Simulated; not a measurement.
Rows from a G0W0 calculation on SnS (Pnma) (G0W0 on PBE, plane waves, PAW; 2×4×4 mesh, 1061 empty bands, screening to 180 eV), in eV. Spin-orbit coupling is left out.

| row | Σx | Σc | Vxc | Z |
| --- | --- | --- | --- | --- |
| A | -8.93 | -3.61 | -12.45 | 0.77 |
| B | -8.23 | -3.59 | -11.73 | 0.78 |
| C | -6.85 | -4.24 | -11.00 | 0.76 |
| D | -16.10 | 0.19 | -15.43 | 0.76 |
| E | -16.84 | 1.53 | -14.76 | 0.73 |
| F | -16.80 | 1.22 | -15.06 | 0.74 |

Question: Which rows are filled states and which are empty ones, and how can one tell?

Filled: D, E and F. Empty: A, B and C. The sign of Σc tells: for a filled state bare exchange, which holds its interaction with itself, lies below Vxc (Σx − Vxc is -0.7 eV or lower here) and screening gives part back as a positive Σc. For an empty state Σx lies above Vxc (+3.5 eV or more) and the Coulomb hole leaves Σc negative.

Cost of the run (G0W0, PBE, SnS, 8 atoms, k-mesh 2×4×4, cutoff 420 eV, 1061 empty bands, screening cutoff 180 eV, contour deformation): 55 s of wall time on 1 × NVIDIA H100 80GB HBM3 (shared by up to 6 runs) with 2 threads of AMD EPYC 7R13 (Zen 3), shared host.

[Runs of the session that timed out or met a known fault of the program may be left out.]

[Cells called generated may have been cut or substituted from an entry of the Crystallography Open Database or the Materials Project.]

[Hosts, paths, dates, database ids (printed as entryN), source tags and the programs' standing remarks are cut or masked in the printed files.]
